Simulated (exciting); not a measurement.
# F K-edge absorption of BeF2, all-electron BSE, part 3 of 3

Wanted: the near-edge spectrum and the bound core excitons at the F K edge of BeF2.

exciting sodium; X-ray absorption, core-level Bethe-Salpeter equation, exchange and statically screened direct term, Tamm-Dancoff, all-electron LAPW+lo LDA.

So far. Step 5 (Independent particles): Maxima (height): 5.9 eV (0.37), 9.2 eV (0.71), 11.5 eV (0.58), 14.6 eV (0.31) and 18.1 eV (0.32). Against the singlet run the r.m.s. difference is 97 %. Moving the earlier curve by +8.0 eV leaves 39 %. The highest maximum lies at 9.2 eV (0.71), against -1.1 eV (1.00). Step 6 (Exchange alone): Maxima (height): 5.9 eV (0.37), 9.2 eV (0.69), 11.5 eV (0.59), 14.6 eV (0.31) and 18.1 eV (0.33). Against the independent-particle run the r.m.s. difference is 2 %.

## 8. Local-field cutoff

Changed against the first singlet run: cutoff of the kernels (bohr⁻¹) from 3 to 2.

The input, input.xml:

```
<input>
  <title>BeF2</title>
  <structure speciespath="." autormt="false" epslat="1.0e-5">
    <crystal>
      <basevect>9.2596580090 0.0000000000 0.0000000000</basevect>
      <basevect>-4.6298290045 8.0190990660 0.0000000000</basevect>
      <basevect>0.0000000000 0.0000000000 10.1667265486</basevect>
    </crystal>
    <species speciesfile="F.xml" rmt="1.424">
      <atom coord="0.4220000000 0.2110000000 0.1666666667"/>
      <atom coord="0.2110000000 0.7890000000 0.8333333333"/>
      <atom coord="0.7890000000 0.5780000000 0.5000000000"/>
      <atom coord="0.5780000000 0.7890000000 0.1666666667"/>
      <atom coord="0.7890000000 0.2110000000 0.8333333333"/>
      <atom coord="0.2110000000 0.4220000000 0.5000000000"/>
    </species>
    <species speciesfile="Be.xml" rmt="1.424">
      <atom coord="0.0000000000 0.5000000000 0.6666666667"/>
      <atom coord="0.5000000000 0.5000000000 0.3333333333"/>
      <atom coord="0.5000000000 0.0000000000 0.0000000000"/>
    </species>
  </structure>
  <groundstate do="skip" xctype="LDA_PW" ngridk="3 3 3" rgkmax="6.5" gmaxvr="14" nempty="8" swidth="0.001" maxscl="100" epsengy="1e-5"/>
  <xs xstype="BSE" ngridk="3 3 3" ngridq="3 3 3" vkloff="0.097 0.273 0.493" rgkmax="6.5" nempty="42" gqmax="2" lmaxapwwf="5" lmaxemat="2" broad="0.01654" tevout="true">
    <energywindow intv="23.626 25.243" points="439"/>
    <screening screentype="full" nempty="70"/>
    <BSE xas="true" xasspecies="1" xasatom="1" xasedge="K" bsetype="singlet" nstlxas="1 38"/>
    <qpointset>
      <qpoint>0 0 0</qpoint>
    </qpointset>
    <plan>
      <doonly task="xsgeneigvec"/>
      <doonly task="screen"/>
      <doonly task="scrcoulint"/>
      <doonly task="exccoulint"/>
    </plan>
  </xs>
</input>
```

The input, input.xml for the last start (plan only):

```
  <plan>
    <doonly task="bse"/>
  </plan>
```

The run is started by

```
$ OMP_NUM_THREADS=1 mpirun -n 2 exciting
$ OMP_NUM_THREADS=2 exciting
```

Numbers of over 12 decimals in the logs are rounded to 6 here.

Log:

```text
| EXCITING SODIUM started for task xsgeneigvec ( 301)                          =
One-shot GS runs for BSE calculations
One-shot GS runs for k+qmt/2 grids
Info(xsgeneigvec): Generating eigenvectors for Q-point      1
Info(xsgeneigvec): Generation of eigenvectors finished
| EXCITING SODIUM started for task screen ( 430)                               =
Info(screenlauncher): Calculating screening for unshifted q-grid.
Info(screenlauncher): Number of q points:       6
Info(screenlauncher): lowest (partially)  unoccupied state:     25
[...]
Info(setup_bse_block): Setting up RR part of hamiltonian
Info(setup_bse_block): Singlet spin state
Info(bse): Diagonalizing RR Hamiltonian (TDA)
Info(bse): Invoking Lapack routine ZHEEVR
      2052 eigen solutions found in the interval:
         i1=       1 i2=    2052
Info(bse): Writing excition energies and oscillator strengths to text file.
Info(makespectrum_dist): Making spectrum using formula for coupling with time reversed AR basis.
Info(makespectrum_dist): Using formalism for vanishing momentum transfer.
Info(writederived): Writing quantities derived from the macroscopic dielectric function.
Info(bselauncher): Spectrum finished for iqmt=  1
Info(bselauncher): All done for BSE type singlet
```

Wall time 12 min (2 MPI ranks of Arm Neoverse V2, shared host).

Wall time by task: xsgeneigvec 49 s, screen 2.6 min, scrcoulint 5.2 min, exccoulint 3.1 min, bse 7.8 s.

These settings are cheaper. Against the singlet run the r.m.s. difference is 8 %. The highest maximum lies at -1.0 eV (0.92), against -1.1 eV (1.00). The first bright state moves from -1.19 to -1.14 eV. The kernels miss the short-range part of the Coulomb interaction, its components above their cutoff.

```
E (eV)  first run  this run
  -5.0       0.03      0.03
  -4.0       0.04      0.04
  -3.0       0.09      0.08
  -2.0       0.24      0.21
  -1.0       1.00      0.91
   0.0       0.71      0.69
   1.0       0.67      0.62
   2.0       0.92      0.88
   3.0       0.80      0.85
   4.0       0.57      0.64
   5.0       0.39      0.42
   6.0       0.28      0.30
   7.0       0.21      0.23
   8.0       0.21      0.22
   9.0       0.20      0.21
  10.0       0.16      0.17
  11.0       0.15      0.15
  12.0       0.17      0.18
  13.0       0.15      0.15
  14.0       0.14      0.15
  15.0       0.15      0.15
  16.0       0.13      0.13
  17.0       0.10      0.10
  18.0       0.11      0.11
```

## 9. Coarser mesh

Changed against the first singlet run: k mesh from 3×3×3 to 2×2×2.

Edit input.xml of step 8 so:

```diff
@@ -23,3 +23,3 @@
   <groundstate do="skip" xctype="LDA_PW" ngridk="3 3 3" rgkmax="6.5" gmaxvr="14" nempty="8" swidth="0.001" maxscl="100" epsengy="1e-5"/>
-  <xs xstype="BSE" ngridk="3 3 3" ngridq="3 3 3" vkloff="0.097 0.273 0.493" rgkmax="6.5" nempty="42" gqmax="2" lmaxapwwf="5" lmaxemat="2" broad="0.01654" tevout="true">
+  <xs xstype="BSE" ngridk="2 2 2" ngridq="2 2 2" vkloff="0.097 0.273 0.493" rgkmax="6.5" nempty="42" gqmax="3" lmaxapwwf="5" lmaxemat="2" broad="0.01654" tevout="true">
     <energywindow intv="23.626 25.243" points="439"/>
@@ -32,2 +32,5 @@
       <doonly task="xsgeneigvec"/>
+      <doonly task="writepmatxs"/>
+      <doonly task="scrgeneigvec"/>
+      <doonly task="scrwritepmat"/>
       <doonly task="screen"/>
```

The input, input.xml for the last start (plan only):

```
  <plan>
    <doonly task="bse"/>
  </plan>
```

Log:

```text
| EXCITING SODIUM started for task xsgeneigvec ( 301)                          =
One-shot GS runs for BSE calculations
One-shot GS runs for k+qmt/2 grids
Info(xsgeneigvec): Generating eigenvectors for Q-point      1
Info(xsgeneigvec): Generation of eigenvectors finished
| EXCITING SODIUM started for task writepmatxs ( 320)                          =
Info(writepmatxs): Momentum matrix elements finished
| EXCITING SODIUM started for task scrgeneigvec ( 401)                         =
One-shot GS runs for BSE calculations
One-shot GS runs for k+qmt/2 grids
[...]
Info(setup_bse_block): Setting up RR part of hamiltonian
Info(setup_bse_block): Singlet spin state
Info(bse): Diagonalizing RR Hamiltonian (TDA)
Info(bse): Invoking Lapack routine ZHEEVR
       608 eigen solutions found in the interval:
         i1=       1 i2=     608
Info(bse): Writing excition energies and oscillator strengths to text file.
Info(makespectrum_dist): Making spectrum using formula for coupling with time reversed AR basis.
Info(makespectrum_dist): Using formalism for vanishing momentum transfer.
Info(writederived): Writing quantities derived from the macroscopic dielectric function.
Info(bselauncher): Spectrum finished for iqmt=  1
Info(bselauncher): All done for BSE type singlet
```

Wall time 5.6 min (2 MPI ranks).

Wall time by task: xsgeneigvec 16 s, writepmatxs 4.7 s, scrgeneigvec 16 s, scrwritepmat 4.9 s, screen 43 s, scrcoulint 40 s, exccoulint 3.5 min, bse 0.69 s.

These settings are cheaper. Against the singlet run the r.m.s. difference is 7 %. The highest maximum lies at 2.6 eV (0.92), against -1.1 eV (1.00). The first bright state moves from -1.19 to -1.31 eV. The lowest bare transition of this run lies at 0.76 eV, against 0.35. A coarse mesh samples few band energies, and it inflates the long-range part of the attraction.

```csv
E (eV),first run,this run
-5.0,0.03,0.03
-4.0,0.04,0.04
-3.0,0.09,0.09
-2.0,0.24,0.24
-1.0,1.00,0.86
0.0,0.71,0.69
1.0,0.67,0.69
2.0,0.92,0.85
3.0,0.80,0.85
4.0,0.57,0.56
5.0,0.39,0.40
6.0,0.28,0.28
7.0,0.21,0.21
8.0,0.21,0.24
9.0,0.20,0.19
10.0,0.16,0.15
11.0,0.15,0.16
12.0,0.17,0.17
13.0,0.15,0.16
14.0,0.14,0.15
15.0,0.15,0.17
16.0,0.13,0.12
17.0,0.10,0.11
18.0,0.11,0.11
```

## 10. From independent particles to the full kernel

| level | curve passes 0.15 (eV) | highest maximum (eV) | its height |
| --- | --- | --- | --- |
| IP | 2.3 | 9.2 | 0.71 |
| RPA | 2.4 | 9.2 | 0.69 |
| singlet | -2.4 | -1.1 | 1.00 |

```csv
E (eV),IP,RPA,singlet
-5.0,0.01,0.01,0.03
-4.0,0.01,0.01,0.04
-3.0,0.01,0.01,0.09
-2.0,0.01,0.01,0.24
-1.0,0.02,0.02,1.00
0.0,0.03,0.03,0.71
1.0,0.06,0.06,0.67
2.0,0.13,0.12,0.92
3.0,0.22,0.21,0.80
4.0,0.31,0.30,0.57
5.0,0.32,0.31,0.39
6.0,0.37,0.36,0.28
7.0,0.41,0.40,0.21
8.0,0.55,0.53,0.21
9.0,0.70,0.69,0.20
10.0,0.66,0.66,0.16
11.0,0.57,0.58,0.15
12.0,0.53,0.54,0.17
13.0,0.42,0.43,0.15
14.0,0.30,0.30,0.14
15.0,0.30,0.31,0.15
16.0,0.24,0.25,0.13
17.0,0.20,0.21,0.10
18.0,0.32,0.33,0.11
```

## 11. What came out

- absorber and edge: F K, atom 1
- surroundings: 2 Be at 1.55 Å (bent, 155°, site symmetry 2)
- first bright state: -1.19 eV from the Kohn–Sham onset, on this mesh
- highest maximum: -1.1 eV
- cost of the BSE run: 22 min on 2 MPI ranks of Arm Neoverse V2, shared host; the last task ran on as many threads

Is a core exciton bound? Yes on this mesh: the first bright state (over 5 % of the brightest) lies at -1.19 eV from the Kohn–Sham onset and at -1.54 eV from the lowest bare transition of its own mesh; weaker or dark states reach down to -2.59 eV. Changing the half width (eV) from 0.45 to 1.35 alters the spectrum by 24 % r.m.s. Exchange alone changes the independent-particle spectrum by 2 % r.m.s. Binding energies aren't converged on 27 k points, and fine structure above the first lines is partly noise of the mesh. Exchange and the short-range direct term aren't converged in the kernel cutoff. The zero comes from the unshifted 3×3×3 ground-state mesh; it is exact only where the band minimum lies on that mesh. The Kohn–Sham onset, 655 eV, is no photon energy: the scale needs a rigid shift. No quasiparticle correction widens the gap or stretches the bands. Vibrations and energy-dependent lifetimes are left out. The structure is a published determination, not relaxed.

[Banner, clock and machine lines of the logs are left out without a mark of their own.]

[Logs are printed without paths, hosts, clocks, repeated set-up lines and the standing remarks that a program may print on its own settings, such as how far it seeks lower states.]

[Hosts, paths, dates, database ids (printed as entryN), source tags and the programs' standing remarks are cut or masked in the printed files.]
